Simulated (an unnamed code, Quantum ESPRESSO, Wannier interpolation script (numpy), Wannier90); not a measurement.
# FeO: Hall conductivities by two programs, part 2 of 2

The same cell of FeO goes through two programs. Which numbers are robust?

unnamed code, and Quantum ESPRESSO with Wannier90; PBEsol, plane waves, spinors with spin–orbit coupling; Wannier interpolation.

So far. Step 4 (Interpolation on dense meshes): On the meshes from coarse to fine the spin Hall component z:xy at 300 K reads -80, -86 and -83 (hbar/e) S/cm. The last step changes it by about 4 %. Step 5 (The state with spin–orbit coupling, Quantum ESPRESSO): The run ends ferromagnetic, in the typed pattern.

The database entry behind the starting cell differs from later determinations by our own check (inexact against later determinations), so it need not match the best structure at ambient conditions.

## Step 7: Overlaps, projections and spin matrices

Level of this step: PBEsol plane-wave DFT on spinors with spin-orbit coupling, PseudoDojo norm-conserving fully relativistic potentials; Wannier functions (Quantum ESPRESSO).

Overlaps between neighbouring points give spreads and the position operator; the spin matrices serve the spin current.

pw2wan.in

```
&inputpp
  outdir = './tmp', prefix = 'w', seedname = 'w'
  write_mmn = .true., write_amn = .true., write_spn = .true., spn_formatted = .true.
/
```

Launch:

```console
OMP_NUM_THREADS=1 mpirun -n 2 pw2wannier90.x -in pw2wan.in > pw2wannier90.out
```

The log of the run:

```text
[excerpt: banner, timings and solver notes left out]
[banner, memory and clock lines left out]
     Reading nscf_save data
     ./tmp/w.save/
     IMPORTANT: XC functional enforced from input :
     Exchange-correlation= PBESOL
                           (   1   4  10   8   0   0   0)
     Any further DFT definition will be discarded
     Please, verify this is what you really want
     Check: negative core charge=   -0.000001
     Reading collected, re-writing distributed wavefunctions
      Spin CASE ( non-collinear )
  Wannier mode is: standalone
  -----------------
[...]
0.000000    0.000000    0.000000  0  1  1    1.000000
[... cut ...]
  *** Compute  A projections
  Number of local k points =      216
  AMN calculated
  ---------------
  *** Compute  M
  ---------------
  Number of local k points =      216
  MMN calculated
  ------------------
  *** Compute  Spin
  ------------------
  Number of local k points =      216
  SPIN calculated
  *** Orbital terms are not computed
  *** SHC terms are not computed
  ----------------
  *** Write bands
  ----------------
  *** Plot info is not printed
  *** Parity info is not printed
  ------------
  *** Stop pp
  ------------
     Internal routines:
     Internal routines:
```

## Step 8: Wannier90

The subspace is chosen for smoothness across the zone with the frozen states kept; with no localisation steps the functions are the projections of the trial orbitals on that subspace.

w.win

```
num_wann = 20
num_bands = 32
exclude_bands = 1-8
dis_win_max = 35.12
dis_froz_max = 15.11
dis_num_iter = 40
dis_conv_tol = 1e-7
dis_mix_ratio = 0.8
num_iter = 0
conv_tol = 1e-6
conv_window = 4
num_print_cycles = 50
guiding_centres = true
spinors = true
spn_formatted = true
write_u_matrices = true
begin projections
f=0.000000,0.000000,0.000000:s;d
f=0.500000,0.500000,0.500000:s;p
end projections
begin unit_cell_cart
ang
 0.00000000 2.15540000 2.15540000
 2.15540000 0.00000000 2.15540000
 2.15540000 2.15540000 0.00000000
end unit_cell_cart
begin atoms_frac
Fe 0.00000000 0.00000000 0.00000000
O 0.50000000 0.50000000 0.50000000
end atoms_frac
mp_grid = 6 6 6
begin kpoints
 0.0000000000 0.0000000000 0.0000000000
 0.0000000000 0.0000000000 0.1666666667
 0.0000000000 0.0000000000 0.3333333333
 ... (the rest of the uniform mesh)
end kpoints
```

Launch:

```console
OMP_NUM_THREADS=1 mpirun -n 2 wannier90.x w > wannier90.out
```

The log of the run:

```text
[excerpt: banners, tables of k-points and intermediate centres left out]
                                    SYSTEM
                                    ------
                              Lattice Vectors (Ang)
                    a_1     0.000000   2.155400   2.155400
                    a_2     2.155400   0.000000   2.155400
                    a_3     2.155400   2.155400   0.000000
                   Unit Cell Volume:      20.02690  (Ang^3)
                        Reciprocal-Space Vectors (Ang^-1)
                    b_1    -1.457545   1.457545   1.457545
[...]
 All done: wannier90 exiting
```

Read from the output:

```yaml
gauge_invariant_spread: 12.40 Å²
diagonal_spread: 1.04e-5 Å²
off_diagonal_spread: 2.977 Å²
total_spread: 15.38 Å²
```

Interpolated by postw90 (geninterp) along a path through the zone, the model misses the run's bands near the Fermi energy by 6.2 meV r.m.s. (32 meV at most).

## Step 9: Interpolation on dense meshes

The same sums are made on Wannier90's model.

A script takes Wannier90's subspace and gauge as they are, with no iterations of its own, and reads the exact spin matrices. Pairs of states closer than 0.02 eV are damped in the spin and orbital sums (the key broadening serves the optics alone). Meshes are rounded to multiples of the Wannier mesh, and the results are averaged over the point group, which imposes its zeros and equalities. Vectors are given as (σ_yz, σ_zx, σ_xy). The axis is that of the majority spin, which the programs print as a positive magnetization (up less down electrons); the magnetic moment of electrons points against their spin, so papers that count along it give the other sign.

berry.in

```
seed = w
model = wannier90
reduce_mesh = true
fermi_energy = 14.56615
temperature = 300
threads = 2
electrons = 14
moments = -0.000 -0.000 3.454  0.000 -0.000 0.323
meshes = 42 42 42  84 84 84  126 126 126
outer_window = -6.41 35.12
frozen_window = -6.41 15.11
broadening = 0.1
plane = -0.0 -0.5 -0.5  0 1 0  0 0 1
plane_points = 61
node_window = 0.2
node_mesh = 14
```

Launch:

```console
python berry.py berry.in
```

The log of the run:

```text
Wannier interpolation of Berry-phase quantities

 bands 32, functions 20, k-points 216 (6 6 6), neighbours 8
 states in the outer window: 27 to 31; frozen: 14 to 19
 subspace: Omega_I = 12.4039 A^2 [...]; least singular value of the projections 3.37e-01; [...]; share on the trial orbitals 0.9940
 total spread 15.3809 A^2
   n      centre (A)                     spread (A^2)
   1    0.0000    0.0000    0.0000     2.0005
   2    0.0000    0.0000    0.0000     2.0764
   3    0.0000    0.0000    0.0000     0.4757
   4    0.0000    0.0000    0.0000     0.4988
   5    0.0000    0.0000    0.0000     0.5251
   6    0.0000    0.0000    0.0000     0.6537
[...]
sums are averaged over 16 operations of the point group (8 with time reversal)
 Fermi level of the model for 14 electrons at 300 K: 14.5586 eV (-8 meV from the typed one)
 model ready after 11 s

 anomalous Hall conductivity at the Fermi level (S/cm)
   mesh            T = 0: yz          zx          xy    |  T: yz          zx          xy       seconds   points summed
   42   42   42          0.0         0.0      -179.5  |         0.0         0.0      -181.5      22.9     74088
   84   84   84          0.0         0.0      -237.9  |         0.0         0.0      -222.3      17.2     52704
  126  126  126          0.0         0.0      -180.7  |         0.0         0.0      -215.3      46.9    156816
 mesh 42 42 42: spin Hall z:xy x:yz y:zx     -83.2       7.3      14.5; orbital    -297.2    -279.1    -295.1; Nernst   0.000   0.000   0.589
 mesh 84 84 84: spin Hall z:xy x:yz y:zx     -88.6       7.3      14.9; orbital    -300.6    -270.5    -283.2; Nernst   0.000   0.000  -0.605
 mesh 126 126 126: spin Hall z:xy x:yz y:zx     -86.1       7.1      14.8; orbital    -299.3    -275.5    -287.6; Nernst   0.000   0.000  -0.222
 largest part removed by the averaging on the shifted mesh 42 42 42 (noise of model and mesh): ahc 7, shc 5, ohc 14

 at the Fermi level, T = 300 K: states below 14.000, density of states 1.267 /eV a cell
 anomalous Nernst conductivity yz zx xy (A/(m K)):     0.000     0.000    -0.222
 plasma energies xx yy zz (eV):    4.320    4.320    4.242
 spin moment of the model (muB):    0.000    0.000    3.997
 orbital moment about the atoms (muB):   0.0000   0.0000   0.0768
 spin Hall conductivity ((hbar/e) S/cm); rows current, columns field
   x         0.0        0.0        0.0
             0.0        0.0        7.1
             0.0      -14.8        0.0
   y         0.0        0.0       -7.1
             0.0        0.0        0.0
            14.8        0.0        0.0
   z         0.0      -86.1        0.0
            86.1        0.0        0.0
             0.0        0.0        0.0
 orbital (atom-centred) Hall conductivity ((hbar/e) S/cm); rows current, columns field
   x         0.0        0.0        0.0
             0.0        0.0     -275.5
             0.0      287.6        0.0
   y         0.0        0.0      275.5
             0.0        0.0        0.0
          -287.6        0.0        0.0
   z         0.0     -299.3        0.0
           299.3        0.0        0.0
             0.0        0.0        0.0
[...]
curvature map on 61 x 61 points: largest |Omega| x y z (A^2)      850.5      986.8      996.3

 touching points of neighbouring bands within 0.2 eV: 40 found (4 s; the search isn't exhaustive)
    k (fractional)              lower band  E-EF (eV)  Chern number
   0.0071   0.0071   0.0011       18       0.164 line or unresolved
   0.0471  -0.1521  -0.1050       15      -0.110 line or unresolved
  -0.1521   0.0471  -0.1050       15      -0.110 line or unresolved
  -0.3254  -0.3254  -0.3294       15       0.112 line or unresolved
   0.3254   0.3254   0.3294       15       0.112 line or unresolved
  -0.3254   0.0040   0.0000       15       0.112 line or unresolved
   0.0040  -0.3254   0.0000       15       0.112 line or unresolved
   0.0040   0.0040   0.3294       15       0.112 line or unresolved
  -0.0040  -0.0040  -0.3294       15       0.112 line or unresolved
  -0.4172   0.2518  -0.1654       14      -0.005 line or unresolved
   0.2518  -0.4172  -0.1654       14      -0.005 line or unresolved
  -0.2499   0.4992   0.2493       14      -0.046 line or unresolved
   0.4992  -0.2499   0.2493       14      -0.046 line or unresolved
  -0.4989  -0.2499   0.2512       14      -0.046 line or unresolved
  -0.2499  -0.4989   0.2512       14      -0.046 line or unresolved
   0.2544   0.3907  -0.3550       14       0.032 line or unresolved
   0.3907   0.2544  -0.3550       14       0.032 line or unresolved
   0.2582  -0.3645  -0.1063       14       0.081 line or unresolved
  -0.3645   0.2582  -0.1063       14       0.081 line or unresolved
   0.4923  -0.2499   0.2424       14      -0.046 line or unresolved
  -0.2499   0.4923   0.2424       14      -0.046 line or unresolved
   0.2506   0.4415  -0.3079       14      -0.028 line or unresolved
   0.4415   0.2506  -0.3079       14      -0.028 line or unresolved
  -0.2499  -0.4830   0.2670       14      -0.045 line or unresolved
  -0.4830  -0.2499   0.2670       14      -0.045 line or unresolved
  -0.4864   0.2499  -0.2364       14      -0.045 line or unresolved
   0.2499  -0.4864  -0.2364       14      -0.045 line or unresolved
  -0.4772  -0.2499   0.2728       14      -0.043 line or unresolved
  -0.2499  -0.4772   0.2728       14      -0.043 line or unresolved
   0.4542   0.2502  -0.2956       14      -0.035 line or unresolved
   0.2502   0.4542  -0.2956       14      -0.035 line or unresolved
  -0.4612   0.2501  -0.2111       14      -0.039 line or unresolved
   0.2501  -0.4612  -0.2111       14      -0.039 line or unresolved
   0.4987   0.2499  -0.2514       14      -0.046 line or unresolved
   0.2499   0.4987  -0.2514       14      -0.046 line or unresolved
   0.3895  -0.2545   0.1350       14       0.034 line or unresolved
  -0.2545   0.3895   0.1350       14       0.034 line or unresolved
  -0.4928   0.2499  -0.2429       14      -0.046 line or unresolved
   0.2499  -0.4928  -0.2429       14      -0.046 line or unresolved
  -0.4917  -0.2499   0.2584       14      -0.045 line or unresolved

 done after 104 s
```

The job ended after 1.7 min (2 threads; peak memory 0.35 GiB).

The model follows the run's bands within 0.54 eV of the Fermi energy to 6.2 meV r.m.s. and 32 meV at worst, inside the 50 and 400 meV that were set as limits.

On the meshes from coarse to fine the Hall conductivity along the spin axis at 300 K reads -182, -222 and -215 S/cm. The last step changes it by about 3 %.

On the meshes from coarse to fine the spin Hall component z:xy at 300 K reads -83, -89 and -86 (hbar/e) S/cm. The last step changes it by about 3 %, so at the Fermi energy the sum has settled for this model.

## Step 10: Side by side

Potentials: norm-conserving in the unnamed code, norm-conserving in Quantum ESPRESSO (the same PseudoDojo files). Cutoffs 980 and 1047.6 eV, self-consistent meshes 8×8×8 and 8×8×8, smearing 0.05 and 0.05 eV.

| quantity | unnamed code | Quantum ESPRESSO |
| --- | --- | --- |
| Hall conductivity along the spin axis (S/cm) | -197 | -215 |
| spin Hall conductivity ((hbar/e) S/cm) | -83 | -86 |
| miss along the path near the Fermi energy, r.m.s. (eV) | 0.007398 | 0.0062 |

The runs together. Table of anomalous Hall conductivity by shift of the Fermi energy, zero at the neutral filling:

| shift of the Fermi energy (eV) | unnamed code (S/cm) | Quantum ESPRESSO (S/cm) |
| --- | --- | --- |
| -1.50 | -1.3 | -0.9 |
| -1.40 | -3.7 | -2.5 |
| -1.30 | -2.6 | -3.4 |
| -1.20 | -2.8 | -1.9 |
| -1.10 | -7.7 | 0.1 |
| -1.00 | 0.7 | -4.2 |
| -0.90 | -0.1 | -7 |
| -0.80 | 0.1 | -0.9 |
| -0.65 | -16.4 | -31.8 |
| -0.55 | -143 | -135 |
| -0.45 | -208 | -189 |
| -0.35 | -209 | -193 |
| -0.25 | -187 | -174 |
| -0.15 | -156 | -148 |
| -0.05 | -190 | -206 |
| 0.00 | -197 | -215 |
| 0.05 | -165 | -184 |
| 0.15 | -62.8 | -112 |
| 0.25 | -277 | -317 |
| 0.35 | -474 | -496 |
| 0.45 | -586 | -590 |
| 0.55 | -448 | -464 |
| 0.65 | -242 | -258 |
| 0.80 | -81.6 | -90.9 |
| 0.90 | 43.7 | 58 |
| 1.00 | 81 | 82.8 |
| 1.10 | 81.1 | 84.7 |
| 1.20 | 77.1 | 85.4 |
| 1.30 | 74 | 89.8 |
| 1.40 | 26.8 | 111 |
| 1.50 | 25.1 | 77.4 |

## Step 11: Size in conductance quanta

The volume an atom is 10.01 Å³, and its cube root, d = 2.16 Å, serves as a length scale. One conductance quantum over that length gives (e²/h)/d = 3.874×10⁻⁵ S / 2.16×10⁻⁸ cm = 1794 S/cm. The computed -215 S/cm is -0.12 of that. For a sample with a resistivity of 50 μΩ cm (σ = 2×10⁴ S/cm, a value assumed for the example) the Hall angle would be -215/20000 = -1.1 %.

## Step 12: Results

```json
{
 "Hall conductivity along the spin axis, the unnamed code": "-197 S/cm",
 "Hall conductivity along the spin axis, Quantum ESPRESSO": "-215 S/cm",
 "spin Hall conductivity, the unnamed code": "-83 (hbar/e) S/cm",
 "spin Hall conductivity, Quantum ESPRESSO": "-86 (hbar/e) S/cm"
}
```

In words: The Hall conductivities, -197 and -215, differ by 8.4 % of the larger, about the size of the last mesh step (13). The spin Hall conductivities, -83 and -86, differ by 3.5 % of the larger. A shift of the Fermi energy by ±0.1 eV moves the largest component of the unnamed-code model between -197 and -108 S/cm, so doping, disorder or another functional can change it much. Leaving out the off-diagonal position elements (the tight-binding limit) moves the Hall vector by 2.0 %. Over the scan the two curves (xy) lie furthest apart at a shift of 1.40 eV (26.8 against 111), which is 14 % of the larger curve's peak. Both models are summed by one script on like meshes, so this tests the states and the Wannier functions, not the sum. The spin operators differ too: projected for the unnamed code, exact for Quantum ESPRESSO. postw90, at 0 K, on coarse meshes and at the typed Fermi energy, gives a spin Hall component z:xy of -102 on 24×24×24; sums at 0 K on such meshes scatter, so these are rough checks. The self-consistent runs give net moments of 4.00 and 4.00 μB a cell. In the results only the spin Hall component with the spin along the moments is given; where spin–orbit splittings are small, it also hangs on the damping of close pairs (0.02 eV here). Only the intrinsic part is computed; wherever there are carriers, scattering adds side-jump and skew parts of either sign. The typed magnetic state was kept; it was not shown to be the lowest, and a real sample may order otherwise. Without a Hubbard U, semilocal functionals describe the d shells of such compounds poorly.

[Logs and program files are shortened in this print: banners, set-up blocks, solver, clock and traceback lines can be left out without a mark of their own.]

[Logs are printed without paths, hosts, clocks, repeated set-up lines and the standing remarks that a program may print on its own settings, such as how far it seeks lower states.]

[Hosts, paths, dates, database ids (printed as entryN), source tags and the programs' standing remarks are cut or masked in the printed files.]

[Where a cell is said to come from a database of computed structures, the database is the Materials Project.]

[Lattice constants of own cells that a recipe calls measured were typed without a cited source.]

[This study's Quantum ESPRESSO runs used version 7.5.]
